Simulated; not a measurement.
# Lattice dynamics of NbC (Niobocarbide, Fm-3m), part 2 of 3

Task: relax NbC (Niobocarbide, Fm-3m), then find its harmonic phonons.

DFT PBEsol, scalar-relativistic, plane waves, PAW.

So far: Starting point; Bringing the structure to rest. The relaxed cell has a = 4.450 Å (conventional setting).

### 3. Relaxing to small forces for the phonons

Phonons need a cell at rest on their own settings, so the relaxation is repeated with tight tolerances on forces and stress on the k mesh and occupations of the first response run.

Contents of input.yaml:

```yaml
crystal:
  lattice:
    - [0.0, 2.2249406417, 2.2249406417]
    - [2.2249406417, 0.0, 2.2249406417]
    - [2.2249406417, 2.2249406417, 0.0]
  atoms:
    - { symbol: Nb, position: [0.0, 0.0, 0.0] }
    - { symbol: C, position: [0.5, 0.5, 0.5] }
kpoints:
  mp_grid: { grid: [16, 16, 16] }
hamiltonian:
  xc: pbesol
scf:
  occupations: { method: methfessel_paxton, width: 0.15 }
output:
  forces: true
  stress: true
  eigenvalues: true
  write_density: true
  write_potential: true
  elf: true
  volumetric_format: npy
relax:
  adjacent_minimum: "off"
  f_tol: 0.001
  max_steps: 60
  cell: { stress_tol: 0.01 }
```

Started as:

```
dft run input.yaml --threads 4 --pin off --max-ram 7168MiB --backend cpu --events-out ev --progress --plain --runs-dir out
```

Numbers of over 12 decimals in the logs are rounded to 6 here.

The log of the run:

```text
[...]
Crystal: 2 atoms, lattice volume = 22.029 Å³
Basis set: ecut = 420 eV, 411 PW (Γ), exchange–correlation on 48×48×48 points (8 copies of the dense FFT grid, shifted against one another)
Bands: 13, of which v1, the nominal top of the filled ones, is band 9 counted from 1 (8 counted from 0)
Symmetry: 48 space group operations
[...]
k-points: 145 of 4096
[...]
k-point 144: bands = [... 5 lower, 14.2571, 14.5257, 14.5257, 20.5205, 20.5205, 22.2842, 24.2551, 24.5244, ... 4 higher]
--- Relaxed structure (2 steps of the walk, 2 accepted, 1 SCFs on fresh bases) ---
[...]
cell:  # Å, volume = 22.0268 Å³
    - [0, 2.224884, 2.224884]
    - [2.224884, 0, 2.224884]
    - [2.224884, 2.224884, 0]
  atoms:
    - { symbol: Nb, position: [0, 0, 0] }
    - { symbol: C, position: [0.5, 0.5, 0.5] }
[key lines of the parts left out:]
SCF converged after 5 iterations
Free energy (F): -4743.386014 eV
Fermi energy:    18.927579 eV
P = ⅓ Tr σ = 0.0089 GPa (0.089 kbar)
```

Elapsed: 2.3 s, on 4 threads of Arm Neoverse V2, shared host; peak memory 0.35 GiB; 8 s of CPU time.

Little changed from the start: no atom moved by 0.005 Å and no cell edge by 0.1 %.

Numbers from this step:

```
pressure : 0.008866 GPa
```

Valence density in the ac plane of the conventional cell at fractional y = 0.000, with atoms of Nb and C within 0.2 Å of it. It is the smooth field of the valence electrons, not physical close to the nuclei.

Values in e/Å³, 14 rows by 14 columns, each cell a mean:
```
5.0 4.5 2.0 0.6 0.6 1.1 1.6 1.7 1.5 0.8 0.5 1.0 3.3 5.0
3.7 2.6 1.0 0.4 0.4 0.8 1.1 1.3 1.0 0.6 0.4 0.6 1.7 3.3
1.2 0.8 0.4 0.3 0.3 0.4 0.6 0.7 0.5 0.4 0.3 0.3 0.6 1.0
0.6 0.5 0.3 0.2 0.3 0.4 0.6 0.7 0.5 0.3 0.2 0.3 0.4 0.5
0.9 0.7 0.5 0.3 0.4 1.0 2.0 2.3 1.5 0.6 0.3 0.4 0.6 0.8
1.6 1.2 0.7 0.5 0.8 2.6 4.5 4.8 3.7 1.5 0.5 0.5 1.0 1.5
1.7 1.6 0.9 0.6 1.2 3.7 5.0 4.7 4.8 2.3 0.7 0.7 1.3 1.7
1.7 1.5 0.8 0.5 1.0 3.3 5.0 5.0 4.5 2.0 0.6 0.6 1.1 1.6
1.3 1.0 0.6 0.4 0.6 1.7 3.3 3.7 2.6 1.0 0.4 0.4 0.8 1.1
0.7 0.5 0.4 0.3 0.3 0.6 1.0 1.2 0.8 0.4 0.3 0.3 0.4 0.6
0.7 0.5 0.3 0.2 0.3 0.4 0.5 0.6 0.5 0.3 0.2 0.3 0.4 0.6
2.3 1.5 0.6 0.3 0.4 0.6 0.8 0.9 0.7 0.5 0.3 0.4 1.0 2.0
4.8 3.7 1.5 0.5 0.5 1.0 1.5 1.6 1.2 0.7 0.5 0.8 2.6 4.5
4.7 4.8 2.3 0.7 0.7 1.3 1.7 1.7 1.6 0.9 0.6 1.2 3.7 5.0
```
Columns run along a (4.4 Å), rows up along c (4.4 Å), edges of the conventional cell, whose origin can differ from the input's. Atoms in or near the plane, at fractional coordinates: Nb at (0.00, 0.00), Nb at (0.50, 0.50), C at (0.50, 0.00), C at (0.00, 0.50).

ELF in the ac plane of the conventional cell at fractional y = 0.000, with atoms of Nb and C within 0.2 Å of it. It is the smooth field of the valence electrons, not physical close to the nuclei.

Ten even steps from '_' (0.13) to '@' (0.76), each cell a mean:
```
++@@##::**@@==::##@@--==@@**
@@%%==..**@@@@@@@@%%--::##@@
==--__..==****##**++::__::==
------::....::::::....::----
@@@@##--__==####**::..++%%@@
**%%@@----%%@@%%@@**::**@@##
__**@@--==@@++::%%##::##@@::
::##@@--==@@**++@@##::**@@==
@@@@%%--::##@@@@%%==..**@@@@
##**++::__::====--__..==****
::::....::----------::....::
##**::..++%%@@@@@@##--__==##
%%@@**::**@@##**%%@@----%%@@
::%%##::##@@::__**@@--==@@++
```
Columns run along a (4.4 Å), rows up along c (4.4 Å), edges of the conventional cell, whose origin can differ from the input's. Atoms in or near the plane, at fractional coordinates: Nb at (0.00, 0.00), Nb at (0.50, 0.50), C at (0.50, 0.00), C at (0.00, 0.50).

Electrostatic potential energy in the ac plane of the conventional cell at fractional y = 0.000, with atoms of Nb and C within 0.2 Å of it. With pseudopotentials it is smooth inside the atoms' cores, unlike the true potential.

Values in eV, 14 rows by 14 columns, each cell a mean:
```
-67 -54 -21   7  13  -5 -42 -53 -24   9  12  -5 -38 -63
-43 -29  -5  12  16  11  -5 -10   4  15  15   6 -17 -38
 -7   0  10  16  18  16  13  12  15  17  17  14   6  -5
 11  14  17  18  16  12   7   5   9  14  17  17  15  12
  6  12  17  17  10  -5 -21 -25 -13   4  14  17  15   9
-33 -10  12  14   0 -29 -54 -59 -43 -13   9  15   4 -24
-65 -33   6  11  -7 -43 -67 -68 -59 -25   5  12 -10 -53
-53 -24   9  12  -5 -38 -63 -67 -54 -21   7  13  -5 -42
-10   4  15  15   6 -17 -38 -43 -29  -5  12  16  11  -5
 12  15  17  17  14   6  -5  -7   0  10  16  18  16  13
  5   9  14  17  17  15  12  11  14  17  18  16  12   7
-25 -13   4  14  17  15   9   6  12  17  17  10  -5 -21
-59 -43 -13   9  15   4 -24 -33 -10  12  14   0 -29 -54
-68 -59 -25   5  12 -10 -53 -65 -33   6  11  -7 -43 -67
```
Columns run along a (4.4 Å; values clipped at the 3rd and 97th percentile), rows up along c (4.4 Å), edges of the conventional cell, whose origin can differ from the input's. Atoms in or near the plane, at fractional coordinates: Nb at (0.00, 0.00), Nb at (0.50, 0.50), C at (0.50, 0.00), C at (0.00, 0.50).

The forces vanish by symmetry and the pressure is 0.009 GPa, within the tolerances set. The cell now holds 11.01 Å³/atom.

### 4. Modes at Γ

The zone centre comes first: it holds the modes that light can see, as far as symmetry allows. No field response is asked, since the mesh shows no gap.

input.yaml, the sections that differ from step 3:

```yaml
crystal:
  lattice:
    - [0.0, 2.224884244, 2.224884244]
    - [2.224884244, 0.0, 2.224884244]
    - [2.224884244, 2.224884244, 0.0]
  atoms:
    - { symbol: Nb, position: [0.0, 0.0, 0.0] }
    - { symbol: C, position: [0.5, 0.5, 0.5] }
output:
  eigenvalues: true
phonons:
  method: dfpt
# kpoints, hamiltonian, scf: as in step 3
# relax: removed
```

The log of the run:

```text
[...]
Crystal: 2 atoms, lattice volume = 22.027 Å³
Basis set: ecut = 420 eV, 411 PW (Γ), exchange–correlation on 48×48×48 points (8 copies of the dense FFT grid, shifted against one another)
Bands: 13, of which v1, the nominal top of the filled ones, is band 9 counted from 1 (8 counted from 0)
Symmetry: 48 space group operations
k-points: 349 of 4096 (irreducible under 8 space group operations, time reversal used)
[...]
SCF iter   1: F=—  HF=-4743.387656 eV  |F-HF|=—  |Δ(HF+E_count)|=         —  Δρ=5.26e-3  dr2=5.47e-3  ethr=1.77e-3  ⟨swp⟩=5.0  Hψ=52776  notcnv=0  defer=68
[...]
SCF iter   7: F=-4743.386014 eV  HF=-4743.386014 eV  |F-HF|=2.73e-12  |Δ(HF+E_count)|=  6.37e-12  S|Δr|=    0.00e0  Δρ=1.02e-7  dr2=9.90e-13  ethr=1.00e-12  ⟨swp⟩=8.3  Hψ=25956  notcnv=0
SCF 1 converged in 7 iterations: F = -4743.386014 eV  dr2 = 9.90e-13
[...]
DFPT response loops at Γ: preconditioner auto → Kerker (q_TF=auto, 2.613 Å⁻¹) (partly filled bands, converged f_vac=0.000); β = 1.00, the filter's whole step (`scf.mixing.beta` (0.50) is not read by the response loops under this deck's `scf.mixing.preconditioner`; to damp them name `kerker` or `kerker_dos`, under which they read `scf.mixing.beta`, and type it under 1.00, their step now; both keys bind the ground state too); Broyden in place of MSR1
SCF converged after 7 iterations
[...]
Free energy (F): -4743.386014 eV
[...]
Internal energy: -4743.385902 eV  (E = F + TS)
E sigma→0 (E₀):  -4743.385986 eV
Entropy (-TS):   -0.000112 eV (-0.056 meV/atom)
Fermi energy:    18.927579 eV
Step filling:    the computed levels leave a gap of 0.0000 eV = 0.0 smearing widths at the electron count; against every level under it full and every level over it empty, smearing changes F+E_penalty+E_count by +0.141 meV and its σ→0 estimate by +0.169 meV
[...]
--- Band table (eV; the first three rows and the last of 349) ---
  k-point 0: bands = [... 5 lower, 17.5963, 17.5963, 17.5963, 18.7416, 18.7416, 18.7416, 19.3119, 19.3119, ... 4 higher]
  k-point 1: bands = [... 5 lower, 17.1347, 17.4352, 17.4352, 18.1377, 18.1377, 19.0063, 20.2775, 20.2775, ... 4 higher]
  k-point 2: bands = [... 5 lower, 16.2443, 16.6467, 16.6467, 18.2052, 18.2052, 19.3840, 21.5892, 21.5892, ... 4 higher]
  k-point 348: bands = [... 5 lower, 14.2571, 14.5257, 14.5257, 20.5205, 20.5205, 22.2842, 24.2551, 24.5244, ... 4 higher]
--- Phonons (Γ-DFPT): 2 representative perturbations + reference, on 349 of 4096 k-points (Σ response iterations 6) ---
  k mesh reduced under 8 symmetry operations, with k and −k counted as one. Each operation leaves every solved perturbation unchanged. A smaller set is not used because it would not reduce the number of displacements times k-points to solve
  ASR residual: 6.496e-5 → 0.000e0 eV/Å²; symmetrization residual: 1.862e-6 eV/Å²
  ASR residual per site (eV/Å²): 2.56e-5 6.50e-5
  Γ frequencies (cm⁻¹): 0.00 0.00 0.00 545.14 545.14 545.14
  non-analytic LO–TO correction: not included (Born effective charges unavailable; polar crystals: no LO–TO splitting at Γ)
```

It took 6.8 s on 4 threads; peak memory 0.58 GiB; 25 s of CPU time.

Reading the cycles: dr2 is the Hartree energy of the density residual (eV), the measure of convergence; HF is the Harris–Foulkes estimate of the energy, which meets the free energy F at convergence.

Numbers from this step:

```
sum-rule residual before enforcement                    : 6.50e-5 eV/Å²
point group                                             : m-3m
highest optical mode at the zone centre (no LO-TO term) : 545.1 cm⁻¹
lowest optical zone-centre mode                         : 545.1 cm⁻¹
```

Patterns of degenerate modes are one choice out of their space. Modes at Γ, with each element's share of the kinetic energy:

```csv
mode,frequency (cm⁻¹),symmetry,Nb %,C %
1,0.0,acoustic,89,11
2,0.0,acoustic,89,11
3,0.0,acoustic,89,11
4,545.1,T1u,11,89
5,545.1,T1u,11,89
6,545.1,T1u,11,89
```

Displacements in mode 6 (545.1 cm⁻¹), the largest set to 1:
```
Nb1  0.01 -0.07 -0.13
C2  -0.07  0.55  1.00
```

Before it was imposed, the acoustic sum rule was missed by 6.5e-5 eV/Å². Small misses are needed for a sound result but don't prove that mesh and cutoff are converged. The lowest optical mode is real, 545 cm⁻¹.

### 5. The dispersion

Stability and thermal properties need the whole zone. Linear response on a 4×4×4 q mesh gives force constants as far as a supercell of that size would.

input.yaml: that of step 4 with these lines changed.

```diff
@@ -18 +18,8 @@
   method: dfpt
+  qmesh: [4, 4, 4]
+  temperatures: { t_max: 1000, t_step: 50 }
+  qpath:
+    path:
+      - [[0.0, 0.0, 0.0], [0.5, 0.0, 0.5], [0.625, 0.25, 0.625]]
+      - [[0.375, 0.375, 0.75], [0.0, 0.0, 0.0], [0.5, 0.5, 0.5], [0.5, 0.25, 0.75], [0.5, 0.0, 0.5]]
+    npoints: 10
```

The log of the run:

```text
[...]
Crystal: 2 atoms, lattice volume = 22.027 Å³
Basis set: ecut = 420 eV, 411 PW (Γ), exchange–correlation on 48×48×48 points (8 copies of the dense FFT grid, shifted against one another)
Bands: 13, of which v1, the nominal top of the filled ones, is band 9 counted from 1 (8 counted from 0)
Symmetry: 48 space group operations
k-points: 145 of 4096
[...]
SCF iter   1: F=—  HF=-4743.387656 eV  |F-HF|=—  |Δ(HF+E_count)|=         —  Δρ=5.26e-3  dr2=5.46e-3  ethr=1.77e-3  ⟨swp⟩=5.0  Hψ=21864  notcnv=0  defer=30
[...]
SCF iter   7: F=-4743.386014 eV  HF=-4743.386014 eV  |F-HF|=9.09e-13  |Δ(HF+E_count)|=  2.73e-12  S|Δr|=    0.00e0  Δρ=1.07e-7  dr2=1.04e-12  ethr=1.00e-12  ⟨swp⟩=8.3  Hψ=10761  notcnv=0
SCF 1 converged in 7 iterations: F = -4743.386014 eV  dr2 = 1.04e-12
[...]
phonons: the bands overlap, so this run is a metal and interpolates without the dipole-dipole term. If the crystal is really an insulator or semiconductor, its LO-TO splitting is missing
NSCF: frozen V_eff on 145 k-points
[...]
DFPT response loops at q = (0, 0, 0) (fractional): preconditioner auto → Kerker (q_TF=auto, 2.613 Å⁻¹) (partly filled bands, converged f_vac=0.000); β = 1.00, the filter's whole step (`scf.mixing.beta` (0.50) is not read by the response loops under this deck's `scf.mixing.preconditioner`; to damp them name `kerker` or `kerker_dos`, under which they read `scf.mixing.beta`, and type it under 1.00, their step now; both keys bind the ground state too); Broyden in place of MSR1
[...]
SCF converged after 7 iterations
[...]
Free energy (F): -4743.386014 eV
[...]
Internal energy: -4743.385902 eV  (E = F + TS)
E sigma→0 (E₀):  -4743.385986 eV
Entropy (-TS):   -0.000112 eV (-0.056 meV/atom)
Fermi energy:    18.927579 eV
[...]
--- Band table (eV; the first three rows and the last of 145) ---
  k-point 0: bands = [... 5 lower, 17.5963, 17.5963, 17.5963, 18.7416, 18.7416, 18.7416, 19.3119, 19.3119, ... 4 higher]
  k-point 1: bands = [... 5 lower, 17.1347, 17.4352, 17.4352, 18.1377, 18.1377, 19.0063, 20.2775, 20.2775, ... 4 higher]
  k-point 2: bands = [... 5 lower, 16.2443, 16.6467, 16.6467, 18.2052, 18.2052, 19.3840, 21.5892, 21.5892, ... 4 higher]
  k-point 144: bands = [... 5 lower, 14.2571, 14.5257, 14.5257, 20.5205, 20.5205, 22.2842, 24.2551, 24.5244, ... 4 higher]
--- Phonons (Γ-DFPT): 2 representative perturbations + reference (Σ response iterations 6) ---
  ASR residual: 6.729e-5 → 0.000e0 eV/Å²; symmetrization residual: 5.264e-7 eV/Å²
  ASR residual per site (eV/Å²): 3.04e-5 6.73e-5
  Γ frequencies (cm⁻¹): 0.00 0.00 0.00 545.14 545.14 545.14
--- Phonons (arbitrary-q DFPT): 8 irreducible q on the 4×4×4 mesh ---
  q = [0.0000, 0.0000, 0.0000] (star 1, of the zone-centre solve; hermiticity 9.06e-8, symmetrization 3.64e-14): -0.00 0.00 0.00 545.14 545.14 545.14
  q = [0.0000, 0.0000, 0.2500] (star 8, 2 solved perturbations on 2176 of 4096 k-point pairs; hermiticity 6.01e-8, symmetrization 4.39e-14): 144.55 144.55 221.49 572.92 572.92 621.52
[...]
q = [0.0000, 0.2500, 0.2500] (star 6, 4 solved perturbations in 3616 linear systems a pass and spin channel, the states on 1160 of 4096 k-point pairs; hermiticity 1.31e-7, symmetrization 2.56e-14): 156.52 156.52 204.26 546.78 546.78 630.41
[...]
sum rule: each row above includes the acoustic sum rule's correction from the zone centre's row sums; it moved no ω² by more than (1.23 cm⁻¹)²
  mesh force constants: q→R imaginary residual 3.00e-18; ASR residual 6.729e-5 → 0.000e0 eV/Å²; symmetrization residual 1.599e-14 eV/Å²
  interpolated dispersion: 62 rows × 6 modes
  density of states and harmonic sums: on the 24×24×24 q-mesh, interpolated from the force constants of a 4×4×4 supercell (no non-analytic term)
  largest difference from the sums on the solved wave vectors: F 7.74e-3 eV, S 1.18e-5 and C_V 4.02e-6 eV/K
  zero-point energy: 0.143728 eV/cell   skipped modes (ω ≤ 0): 3   left out of the sums: 3.62e-5 of the cell's modes: C_V's classical limit lies that fraction below 3 k_B per atom; for a crystal, a wire or a layer, F and S can be off by more, and a phonons.interpolated_qmesh denser along its periods is the remedy for the sampling
```

The job ended after 3.6 min (4 threads; peak memory 3.1 GiB).

This step gave:

```yaml
sum_rule_residual_before_enforcement: 6.73e-5 eV/Å²
lowest_frequency_on_the_path: 0 cm⁻¹
highest_frequency_on_the_path_or_at_a_solved_wavevector: 652.8 cm⁻¹
mean_frequency: 386.4 cm⁻¹
debye_temperature_second_moment: 810 K
logarithmic_mean_frequency: 327.2 cm⁻¹
lowest_mode_on_the_q_mesh_acoustic_modes_at_gamma_apart: 107.7 cm⁻¹
zero_point_energy_per_atom: 71.86 meV
heat_capacity_at_300_k: 18.36 J/(mol atoms K)
vibrational_entropy_at_300_k: 17.57 J/(mol atoms K)
edges_of_the_widest_gap_between_branches_on_path_and_mesh: 241.8, 544.2 cm⁻¹
```

Frequencies (cm⁻¹) solved at each irreducible wavevector; negative means imaginary. Frequencies by wavevector, by row:

```csv
q in reciprocal lattice units,star,mode 1,mode 2,mode 3,mode 4,mode 5,mode 6
0 0 0,1,0,0,0,545.1,545.1,545.1
0 0 0.25,8,144.6,144.6,221.5,572.9,572.9,621.5
0 0 -0.5,4,107.7,107.7,141.1,595.5,595.5,652.8
0 0.25 0.25,6,156.5,156.5,204.3,546.8,546.8,630.4
0 0.25 -0.5,24,184.4,198.8,231.8,574,588.7,602.8
0 0.25 -0.25,12,144.9,179.2,199.4,545,598.6,634.6
0 -0.5 -0.5,3,208.2,208.2,241.8,562.9,562.9,597.4
0.25 -0.5 -0.25,6,187,226.8,226.8,553,553,603.9
```

(Continued in part 3 of 3.)

[Logs are printed without paths, hosts, clocks, repeated set-up lines and the standing remarks that a program may print on its own settings, such as how far it seeks lower states.]

[Hosts, paths, dates, database ids (printed as entryN), source tags and the programs' standing remarks are cut or masked in the printed files.]
